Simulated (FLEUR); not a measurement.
Records of electronic-structure calculations.

## GdCd: parallel and opposed starts

It takes space group Pm-3m (No. 221, cubic). The conventional cell has a = 3.760 Å, b = 3.760 Å, c = 3.760 Å, α = 90.00°, β = 90.00°, γ = 90.00°. Nearest to Gd lie 8 Cd at 3.26 Å. Nearest to Cd lie 8 Gd at 3.26 Å. Farther neighbours are not listed.

```
Gd Cd
1.0
     3.75959    0.00000    0.00000
     0.00000    3.75959    0.00000
     0.00000    0.00000    3.75959
Gd Cd
1 1
Direct
  0.50000 0.50000 0.50000
  0.00000 0.00000 0.00000
```

| Quantity | Value |
| --- | --- |
| method | PBE with U = 6 eV on Gd f; all-electron FLAPW, Dirac cores, scalar-relativistic bands (and 1 further level or step) |
| program | FLEUR MaX-R8.1 |
| settings of one run | kmax 3.6 1/bohr, gmax 10.8 1/bohr, muffin tin radii Gd: 2.8, Cd: 2.8 bohr, lmax Gd: [10, 8], Cd: [10, 8], hist occupations, smearing width 0.08 eV, mixer Anderson, mixing 0.05, max iterations 130, stop 0.0001 me/bohr³, collinear spin, 6×6×6 k-mesh, double counting FLL, mesh matched on, seeded occupations whole cubic f orbitals, Hund's first rule, starting moments 7 0 μB |
| cost | 4 runs, 2.7 min in all on 4 MPI ranks of Arm Neoverse V1, shared host (the runs of this entry) |
| notes | The run is spin-polarised, with a total moment of 7.74 μB a cell. This is the lowest of 3 finished starts, no proof of the ground state. |
| lowest state found | ferromagnetic (initial ferro +) |
| largest site spin moment | 7.35 μB |
| next finished state | antiferromagnetic, 34.3 meV a seeded atom higher |
| orbital moment on the atom of largest spin, along its spin (spin–orbit run) | -0.0285 μB |
| spin plus orbital moment | Gd 7.31 μB |

The lowest state found is ferromagnetic, reached from the start ferro +, with moments up to 7.35 μB. The next finished state costs 34 meV a seeded atom.

[Logs and program files are shortened in this print: banners, set-up blocks, solver, clock and traceback lines can be left out without a mark of their own.]

[Logs are printed without paths, hosts, clocks, repeated set-up lines and the standing remarks that a program may print on its own settings, such as how far it seeks lower states.]

[Hosts, paths, dates, database ids (printed as entryN), source tags and the programs' standing remarks are cut or masked in the printed files.]

[Where a cell is said to come from a database of computed structures, the database is the Materials Project.]
